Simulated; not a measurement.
# The complex O_C-V_Si in SiC (F-43m) at charge 0

Aim: the structure, spin and electronic states of O_C-V_Si in SiC (F-43m) with charge 0. The model is a cell of 64 host atoms with 1 site emptied and 1 O put on a site of the host.

Calculated with an electronic-structure code; plane-wave PAW DFT, LDA; relaxation and single points of a defect supercell.

Most raw output is cut from this account.

### 1. Starting point

The cell holds 63 atoms: 31 Si, 31 C and 1 O. Its edges and angles: a = 8.658 Å, b = 8.658 Å, c = 8.658 Å, α = 90.0°, β = 90.0°, γ = 90.0°. It derives from SiC (space group F-43m). Nearest the centre at fractional (0.438, 0.438, 0.438): O8 at 0.94 Å, C31 at 2.36 Å, C53 at 2.36 Å, C46 at 2.36 Å, Si19 at 2.36 Å, Si34 at 2.36 Å, Si12 at 2.36 Å, Si28 at 3.20 Å.

The host's dielectric constants go in as inputs: 7.06 for the electrons alone, 10.43 with the ions, computed on the host (DFPT, PBEsol, on the r2SCAN cell), and a cell off the functional's own equilibrium shifts the ionic part.

The cell's shortest repeat is 8.7 Å.

The run is spin-polarised, with the moment locked to 2 μB.

### 2. Geometry, LDA

Each atom starts 0.05 Å or so off its site in a random direction: a symmetric start keeps its symmetry, and would miss off-centre moves and Jahn–Teller distortions. Forces are taken at the zone centre alone. The moment is locked at 2 μB to get this spin state; other moments, where tried, are runs of their own.

Contents of q0_M2.relax_smeared/input.yaml:

```yaml
crystal:
  lattice:
    - [8.65794604, 0.0, 0.0]
    - [0.0, 0.0, -8.65794604]
    - [0.0, 8.65794604, 0.0]
  atoms:
    - { symbol: Si, position: [0.0, 0.0, 0.0] }
    - { symbol: Si, position: [0.0, 0.25, 0.25] }
    - { symbol: Si, position: [0.25, 0.0, 0.25] }
    - { symbol: Si, position: [0.25, 0.25, 0.0] }
    - { symbol: C, position: [0.125, 0.125, 0.375] }
    - { symbol: C, position: [0.125, 0.375, 0.125] }
    - { symbol: C, position: [0.375, 0.125, 0.125] }
    - { symbol: O, position: [0.375, 0.375, 0.375] }
    - { symbol: Si, position: [0.0, 0.0, 0.5] }
    - { symbol: Si, position: [0.0, 0.25, 0.75] }
    - { symbol: Si, position: [0.25, 0.0, 0.75] }
    - { symbol: Si, position: [0.25, 0.25, 0.5] }
    - { symbol: C, position: [0.125, 0.125, 0.875] }
    - { symbol: C, position: [0.125, 0.375, 0.625] }
    - { symbol: C, position: [0.375, 0.125, 0.625] }
    - { symbol: C, position: [0.375, 0.375, 0.875] }
    - { symbol: Si, position: [0.0, 0.5, 0.0] }
    - { symbol: Si, position: [0.0, 0.75, 0.25] }
    - { symbol: Si, position: [0.25, 0.5, 0.25] }
    - { symbol: Si, position: [0.25, 0.75, 0.0] }
    - { symbol: C, position: [0.125, 0.625, 0.375] }
    - { symbol: C, position: [0.125, 0.875, 0.125] }
    - { symbol: C, position: [0.375, 0.625, 0.125] }
    - { symbol: C, position: [0.375, 0.875, 0.375] }
    - { symbol: Si, position: [0.0, 0.5, 0.5] }
    - { symbol: Si, position: [0.0, 0.75, 0.75] }
    - { symbol: Si, position: [0.25, 0.5, 0.75] }
    - { symbol: Si, position: [0.25, 0.75, 0.5] }
    - { symbol: C, position: [0.125, 0.625, 0.875] }
    - { symbol: C, position: [0.125, 0.875, 0.625] }
    - { symbol: C, position: [0.375, 0.625, 0.625] }
    - { symbol: C, position: [0.375, 0.875, 0.875] }
    - { symbol: Si, position: [0.5, 0.0, 0.0] }
    - { symbol: Si, position: [0.5, 0.25, 0.25] }
    - { symbol: Si, position: [0.75, 0.0, 0.25] }
    - { symbol: Si, position: [0.75, 0.25, 0.0] }
    - { symbol: C, position: [0.625, 0.125, 0.375] }
    - { symbol: C, position: [0.625, 0.375, 0.125] }
    - { symbol: C, position: [0.875, 0.125, 0.125] }
    - { symbol: C, position: [0.875, 0.375, 0.375] }
    - { symbol: Si, position: [0.5, 0.0, 0.5] }
    - { symbol: Si, position: [0.5, 0.25, 0.75] }
    - { symbol: Si, position: [0.75, 0.0, 0.75] }
    - { symbol: Si, position: [0.75, 0.25, 0.5] }
    - { symbol: C, position: [0.625, 0.125, 0.875] }
    - { symbol: C, position: [0.625, 0.375, 0.625] }
    - { symbol: C, position: [0.875, 0.125, 0.625] }
    - { symbol: C, position: [0.875, 0.375, 0.875] }
    - { symbol: Si, position: [0.5, 0.5, 0.0] }
    - { symbol: Si, position: [0.5, 0.75, 0.25] }
    - { symbol: Si, position: [0.75, 0.5, 0.25] }
    - { symbol: Si, position: [0.75, 0.75, 0.0] }
    - { symbol: C, position: [0.625, 0.625, 0.375] }
    - { symbol: C, position: [0.625, 0.875, 0.125] }
    - { symbol: C, position: [0.875, 0.625, 0.125] }
    - { symbol: C, position: [0.875, 0.875, 0.375] }
    - { symbol: Si, position: [0.5, 0.75, 0.75] }
    - { symbol: Si, position: [0.75, 0.5, 0.75] }
    - { symbol: Si, position: [0.75, 0.75, 0.5] }
    - { symbol: C, position: [0.625, 0.625, 0.875] }
    - { symbol: C, position: [0.625, 0.875, 0.625] }
    - { symbol: C, position: [0.875, 0.625, 0.625] }
    - { symbol: C, position: [0.875, 0.875, 0.875] }
  host:
    repeats: [2, 2, 2]
    atoms:
      - { symbol: Si, position: [0.0, 0.0, 0.0] }
      - { symbol: Si, position: [0.0, 0.5, 0.5] }
      # ... 6 more atoms of the perfect host
basis:
  ecutwfc: 420
  xc_grid: 2
hamiltonian:
  xc: lda
kpoints:
  mp_grid: { grid: [1, 1, 1] }
magnetization:
  spin_polarized: true
  initial_magnetization: 2
  spin_locking: { lock_magnetization: hard }
scf:
  occupations: { method: fermi_dirac, width: 0.01 }
  max_iter: 80
output:
  forces: true
  charged_corrections:
    epsilon: 7.06
    static_epsilon: 10.43
    defect_position: [0.4375, 0.4375, 0.4375]
relax:
  f_tol: 0.01
  max_steps: 80
  random_displacement: { amplitude: 0.05, seed: 4305 }
checkpoint:
  write: "../q0_M2.relax_smeared.run"
  compress: false
  write_wavefunctions: true
  write_every: 100000
```

The run is started by

```sh
dft run input.yaml --threads 4 --pin off --max-ram 9420MiB --backend cpu --events-out ev --progress --plain --runs-dir out
```

Run time: 29 s. Hardware: 4 threads of Arm Neoverse V1, shared host; peak memory 0.98 GiB.

Step by step:

| step | energy less that of the first step (eV) | largest force component (eV/Å) |
| --- | --- | --- |
| 1 | 0.0000 | 2.4571 |
| 2 | -2.2345 | 1.5023 |
| 3 | -3.0883 | 0.1337 |
| 4 | -3.0960 | 0.0401 |
| 5 | -3.0966 | 0.0035 |
| 6 | -3.0966 | 0.0035 |

The atoms that moved most (Å, from the sites as typed, ahead of the random displacement, the mean shift of all atoms taken out):

| atom | dx | dy | dz | length |
| --- | --- | --- | --- | --- |
| O8 | -0.173 | -0.173 | 0.172 | 0.299 |
| C53 | 0.100 | -0.082 | -0.100 | 0.163 |
| C31 | -0.082 | 0.100 | -0.100 | 0.163 |
| C46 | 0.100 | 0.100 | 0.081 | 0.163 |
| Si12 | -0.028 | 0.000 | 0.028 | 0.040 |
| Si19 | -0.028 | -0.028 | 0.000 | 0.040 |
| Si34 | 0.000 | -0.028 | 0.028 | 0.040 |
| C37 | -0.028 | 0.004 | -0.027 | 0.039 |

The largest force component ends at 0.0035 eV/Å, within the tolerance of 0.01 eV/Å. The energy fell by 3.10 eV, counted from the randomly displaced start.

Neighbours of the ideal centre at the end:

| atom | distance (Å) |
| --- | --- |
| O8 | 1.237 |
| Si34 | 2.394 |
| Si19 | 2.399 |
| Si12 | 2.401 |
| C53 | 2.512 |
| C46 | 2.514 |
| C31 | 2.519 |
| C38 | 3.159 |
| C37 | 3.161 |
| C23 | 3.163 |
| C15 | 3.166 |
| C21 | 3.168 |
| C14 | 3.170 |
| Si51 | 3.171 |
| Si44 | 3.173 |
| Si50 | 3.175 |

### 3. Levels and charges at this geometry

The relaxed structure is kept and the sampling changed to a 2×2×2 shifted mesh. This run also reports how far each state near the gap is spread, and the spin density at the nuclei.

The sampling is now a 2×2×2 shifted mesh.

Contents of q0_M2.point/input.yaml:

```yaml
crystal:
  checkpoint: "../q0_M2.relax_smeared.run"
  host: checkpoint
basis:
  ecutwfc: 420
  xc_grid: 2
hamiltonian:
  xc: lda
kpoints:
  mp_grid: { grid: [2, 2, 2], shift: [0.5, 0.5, 0.5] }
magnetization:
  spin_polarized: true
  initial_magnetization: 2
  spin_locking: { lock_magnetization: hard }
scf:
  occupations: { method: fermi_dirac, width: 0.01 }
  max_iter: 80
output:
  forces: true
  eigenvalues: true
  charged_corrections:
    epsilon: 7.06
    static_epsilon: 10.43
    defect_position: [0.4375, 0.4375, 0.4375]
  eigenstates: { localisation: true }
  populations: true
  efg: {}
  band_densities: [{ bands: [v1, v1] }, { bands: [c1, c1] }]
  write_density: true
  write_potential: true
  volumetric_format: npy
checkpoint:
  write: "../q0_M2.point.run"
  compress: false
  write_wavefunctions: false
  write_every: 100000
```

Elapsed: 1.7 min, on 4 threads; peak memory 2.6 GiB; 6.5 min of CPU time.

Under LDA at a 2×2×2 shifted mesh the largest force component on this structure is 0.23 eV/Å, so it isn't at rest in these settings.

From eigenstates.tsv, first k-point; energies on the run's zero. The participation number counts the atoms that a state is spread over, of 63; bands count from 0.

| spin | band | energy (eV) | occupation | participation | largest share on | share |
| --- | --- | --- | --- | --- | --- | --- |
| down | 120 | 8.391 | 1.00 | 34.6 | C63 | 0.08 |
| down | 121 | 8.391 | 1.00 | 34.6 | C63 | 0.08 |
| down | 122 | 8.603 | 1.00 | 42.8 | C29 | 0.04 |
| down | 123 | 8.791 | 1.00 | 41.7 | C24 | 0.04 |
| down | 124 | 8.791 | 1.00 | 41.7 | C60 | 0.04 |
| down | 125 | 8.941 | 1.00 | 9.5 | C31 | 0.18 |
| down | 126 | 10.550 | 0.00 | 5.6 | C46 | 0.34 |
| down | 127 | 10.550 | 0.00 | 5.6 | C53 | 0.37 |
| down | 128 | 11.289 | 0.00 | 48.2 | Si12 | 0.05 |
| down | 129 | 11.529 | 0.00 | 58.8 | Si20 | 0.02 |
| down | 130 | 11.529 | 0.00 | 58.8 | Si3 | 0.03 |
| up | 122 | 8.426 | 1.00 | 11.5 | C31 | 0.16 |
| up | 123 | 8.559 | 1.00 | 42.9 | C29 | 0.04 |
| up | 124 | 8.741 | 1.00 | 41.2 | C61 | 0.05 |
| up | 125 | 8.742 | 1.00 | 41.2 | C60 | 0.04 |
| up | 126 | 9.888 | 1.00 | 6.1 | C53 | 0.31 |
| up | 127 | 9.888 | 1.00 | 6.1 | C46 | 0.36 |
| up | 128 | 11.251 | 0.00 | 47.6 | Si12 | 0.05 |
| up | 129 | 11.506 | 0.00 | 58.8 | Si4 | 0.02 |
| up | 130 | 11.506 | 0.00 | 58.8 | Si3 | 0.03 |
| up | 131 | 12.544 | 0.00 | 49.9 | O8 | 0.04 |
| up | 132 | 12.821 | 0.00 | 56.0 | Si12 | 0.03 |

Under LDA at the first k-point of a 2×2×2 shifted mesh, the highest filled state is spin up, spread over 6 of 63 atoms, and the lowest empty one, 0.66 eV above it, is spin down, spread over 6 of 63 atoms.

Valence electrons by atom (Löwdin), nearest atoms first, with the excess over far atoms of the same element, which can also hold differences between inequivalent host sites (the log counts sites from 0):

| atom | distance from the centre (Å) | electrons | excess |
| --- | --- | --- | --- |
| O8 | 1.24 | 6.656 | - |
| Si34 | 2.39 | 2.814 | -0.145 |
| Si19 | 2.40 | 2.814 | -0.145 |
| Si12 | 2.40 | 2.814 | -0.145 |
| C53 | 2.51 | 4.859 | -0.103 |
| C46 | 2.51 | 4.859 | -0.103 |
| C31 | 2.52 | 4.859 | -0.103 |
| C38 | 3.16 | 4.965 | 0.003 |

The largest moments in the atoms' spheres: C53 0.27, C31 0.27, C46 0.27, C55 0.03, C29 0.03, C54 0.03 μB.

Contact couplings A = (2/3) μ0 ge μB gN μN ρs / (2S h), for each element's most abundant magnetic isotope:

| atom | isotope | distance from the centre (Å) | contact spin density (e/Å³) | A (MHz) |
| --- | --- | --- | --- | --- |
| C46 | 13C | 2.51 | 0.481 | 40.1 |
| C31 | 13C | 2.52 | 0.481 | 40.0 |
| C53 | 13C | 2.51 | 0.481 | 40.0 |
| Si59 | 29Si | 3.86 | -0.149 | 9.8 |
| Si57 | 29Si | 3.86 | -0.149 | 9.8 |
| Si58 | 29Si | 3.86 | -0.149 | 9.8 |
| C55 | 13C | 4.93 | 0.0864 | 7.2 |
| C30 | 13C | 4.94 | 0.0863 | 7.2 |
| C54 | 13C | 4.93 | 0.0863 | 7.2 |
| C29 | 13C | 4.94 | 0.0863 | 7.2 |

Spin density in the ac plane at fractional y = 0.437, through the centre.

Ten even steps from '0' (0.00 e/Å³) to '9' (0.17 e/Å³), each cell a mean:
```
000000000000000000000000
000000000000000000000000
000000000000000000000000
000000000000000000001000
000000000000000000000000
000000000000000000000000
000000000000000000000000
000000000000024300000000
000000000000149930000000
000000000000149940000000
000000000000024420000000
000000000000001100000000
000000000000000000000000
000000000000000000000000
000000000000000000000000
000000000000000000000000
000000000000000000000000
000000000000000000000000
000000000000000000000000
000000000000000000000000
000000000000000000000000
000000000000000000000000
000000000000000000000000
000000000000000000000000
```
Columns run along a (8.7 Å), rows up along c (8.7 Å).

Valence density in the ac plane at fractional y = 0.437, through the centre. It is the smooth field of the valence electrons, not physical close to the nuclei.

Ten even steps from '_' (0.0 e/Å³) to '@' (1.3 e/Å³), each cell a mean:
```
::::....______..::==++==::::....______..::==++==
::....______..--++####++::....______..--++%%##++
::..______..::++%%@@##==::..______..::++%%@@##==
..______....--**%%%%++::..______....--**%%%%++::
______....::--++**++--..______....::--++**++--..
____....::::::----::..______..::--::::----::..__
__..::======::::....______..::==++==::::....____
..::++####++::....________::==##%%++--....______
::==%%@@%%==::..__________::++####==::..______..
--**%%%%**--..____________..--++==::..______....
--++**++--..________________..::::..______....::
::----::..______________________________..::::::
::::....______________________________..::==++==
::....________..::::..______________..--++####++
::..________..==**++::____________..::++%%@@##==
..______....::**%%**::__________....--**%%%%++::
______......--++++==..________....::--++**++--..
____..::::::::--::..________..::::::::----::..__
__..::==++==::....________..--==++==::::....____
..--++####++::....______..--**%%##==::....______
::++%%@@##==::..______..::++%%@@##==....______..
--**%%%%++::..______....--**%%%%++::..______....
--++**++--..______....::--++**==::..______....::
::----::..______..::::::::----::..______..::::::
```
Columns run along a (8.7 Å), rows up along c (8.7 Å).

Electrostatic potential energy in the ac plane at fractional y = 0.437, through the centre. With pseudopotentials it is smooth inside the atoms' cores, unlike the true potential.

Values in eV, 13 rows by 16 columns, each cell a mean:
```
-15   2  10  12  12   7   2 -10 -16   1  10  12  12   7   1 -10
  8  10  10   8   7  -5 -11   5   8  10  10   8   7  -5 -12   5
 12  11   6 -10 -16  -1   6  11  12  12   6 -11 -15   0   6  11
 12  10   4 -14 -22  -2  10  13  13  11   3 -15 -21   0  10  12
  9  -2 -11   3   4   9  13  14  14   5  -5   3   5   9  11  10
 -9  -1   0  10  12  13  14  15  15  12   9  11  12  11   7  -6
-25  -2  10  12  12  13  15  15  15  15  14  13  13  11   4 -19
 -1   7  10  10  10   9  12  15  15  14  13  12  10   0  -6   0
 11  11   8  -1  -3   0   7  13  13  13   9   0  -3  -3  -4   9
 12  11   3 -21 -25  -3   9  12  12  11   4 -20 -25  -2  10  12
 11   4  -2  -6  -9   4  10  11  11   3  -2  -4  -6   5  11  12
  3  -4  -8   7  10  10   9   5   3  -5  -8   8  10  11  10   5
-22  -2   8  12  12  11   5 -16 -22  -2   8  12  12  11   5 -16
```
Columns run along a (8.7 Å; values clipped at the 3rd and 97th percentile), rows up along c (8.7 Å).

### 4. A variation

The first relaxation is repeated from another random start, with a change in its input.

Contents of q0_M2.try0/input.yaml:

```yaml
crystal:
  lattice:
    - [8.65794604, 0.0, 0.0]
    - [0.0, 0.0, -8.65794604]
    - [0.0, 8.65794604, 0.0]
  atoms:
    - { symbol: Si, position: [0.0, 0.0, 0.0] }
    - { symbol: Si, position: [0.0, 0.25, 0.25] }
[... 5 atom lines left out ...]
    - { symbol: O, position: [0.375, 0.375, 0.375] }
[... 3 atom lines left out ...]
    - { symbol: Si, position: [0.25, 0.25, 0.5] }
[... 6 atom lines left out ...]
    - { symbol: Si, position: [0.25, 0.5, 0.25] }
[... 3 atom lines left out ...]
    - { symbol: C, position: [0.375, 0.625, 0.125] }
[... 4 atom lines left out ...]
    - { symbol: Si, position: [0.25, 0.75, 0.5] }
[... 2 atom lines left out ...]
    - { symbol: C, position: [0.375, 0.625, 0.625] }
[... 2 atom lines left out ...]
    - { symbol: Si, position: [0.5, 0.25, 0.25] }
[... 7 atom lines left out ...]
    - { symbol: Si, position: [0.5, 0.25, 0.75] }
[... 1 atom line left out ...]
    - { symbol: Si, position: [0.75, 0.25, 0.5] }
[... 1 atom line left out ...]
    - { symbol: C, position: [0.625, 0.375, 0.625] }
[... 3 atom lines left out ...]
    - { symbol: Si, position: [0.5, 0.75, 0.25] }
[... 2 atom lines left out ...]
    - { symbol: C, position: [0.625, 0.625, 0.375] }
[... 9 atom lines left out ...]
    - { symbol: C, position: [0.875, 0.875, 0.875] }
  host:
    repeats: [2, 2, 2]
    atoms:
      - { symbol: Si, position: [0.0, 0.0, 0.0] }
      - { symbol: Si, position: [0.0, 0.5, 0.5] }
      # ... 6 more atoms of the perfect host
basis:
  ecutwfc: 420
  xc_grid: 2
hamiltonian:
  xc: lda
kpoints:
  mp_grid: { grid: [1, 1, 1] }
magnetization:
  spin_polarized: true
  initial_magnetization: 2
  spin_locking: { lock_magnetization: hard }
scf:
  occupations: { method: fermi_dirac, width: 0.01 }
  max_iter: 80
output:
  forces: true
  charged_corrections:
    epsilon: 7.06
    static_epsilon: 10.43
    defect_position: [0.4375, 0.4375, 0.4375]
relax:
  f_tol: 0.01
  max_steps: 40
  random_displacement: { amplitude: 0.2, seed: 4405 }
```

The job ended after 33 s (4 threads; peak memory 0.94 GiB).

The change under test: another random start. Keys that steer the run, such as step limits, occupations and the start, can differ too, as the input shows.

Step by step:

| step | energy less that of the first step (eV) | largest force component (eV/Å) |
| --- | --- | --- |
| 1 | 0.0000 | 10.9024 |
| 2 | -24.1095 | 5.9722 |
| 3 | -34.9073 | 0.2389 |
| 4 | -34.9454 | 0.0467 |
| 5 | -34.9462 | 0.0124 |
| 6 | -34.9462 | 0.0011 |

The atoms that moved most (Å, from the sites as typed, ahead of the random displacement, the mean shift of all atoms taken out):

| atom | dx | dy | dz | length |
| --- | --- | --- | --- | --- |
| O8 | -0.172 | -0.172 | 0.172 | 0.298 |
| C53 | 0.100 | -0.082 | -0.100 | 0.163 |
| C46 | 0.100 | 0.100 | 0.082 | 0.163 |
| C31 | -0.082 | 0.100 | -0.100 | 0.163 |
| Si34 | 0.000 | -0.028 | 0.028 | 0.040 |
| Si19 | -0.028 | -0.028 | 0.000 | 0.040 |
| Si12 | -0.028 | 0.000 | 0.028 | 0.040 |
| C15 | 0.004 | -0.028 | -0.027 | 0.039 |

With the change (another random start) the relaxation ends 0.000 eV below the first, level with it.

From the caveats of place-levels on the LDA run of this state at a 2×2×2 shifted mesh, each cut to its opening words:

- charge 0 (2 μB): its displacements don't fall off away from the defect: farther atoms stand 0.01 Å off the host's places
- charge 0 (2 μB): it set out from the moments of a save, which an earlier run chose

The relaxation ends 555 meV an atom lower than the displaced start, with a largest force component of 0.0011 eV/Å.

### 5. Summary of results

```
charge                                                                 : 0
total moment                                                           : 2.00 μB, locked in the input
energy gained in the first finished relaxation of this state as set up : 3.10 eV, from the randomly displaced start
largest displacement from the ideal sites                              : 0.30 Å
atoms nearest to the centre                                            : O 1.24, Si 2.39, Si 2.40, Si 2.40, C 2.51, C 2.51, C 2.52 Å
highest filled state at the first k-point                              : spin up, spread over 6 of 63 atoms
lowest empty state at the first k-point                                : 0.66 eV above it, spin down, spread over 6 of 63 atoms
```

**Reading.** At charge 0 the cell relaxes by 3.10 eV from its start (a figure that depends in part on that start) in its first finished relaxation; after the last one (LDA) atoms stand up to 0.30 Å from the ideal sites; at the first k-point the highest filled state is spread over 6 of 63 atoms and the lowest empty one lies 0.66 eV above it. place-levels (LDA) holds charge 0 at 2 μB. The energy fell by 3.097 eV from the randomly displaced start; against the sites as typed, O8 ends farthest off, by 0.30 Å, once the mean shift is taken out. With the change (another random start) the relaxation ends 0.000 eV below the first, level with it. Limits: the images are only 8.7 Å apart; LDA makes the gap too small and tends to spread out bound carriers; force components of up to 0.23 eV/Å remain in a run at the final settings.

[Logs are printed without paths, hosts, clocks, repeated set-up lines and the standing remarks that a program may print on its own settings, such as how far it seeks lower states.]

[Hosts, paths, dates, database ids (printed as entryN), source tags and the programs' standing remarks are cut or masked in the printed files.]

[A defect's name tells the site on which it was built; relaxed atoms can leave that site.]

[For some hosts the program warned that the k-mesh of the response run may be too coarse for force constants and the static dielectric constant; such warnings are not shown here.]
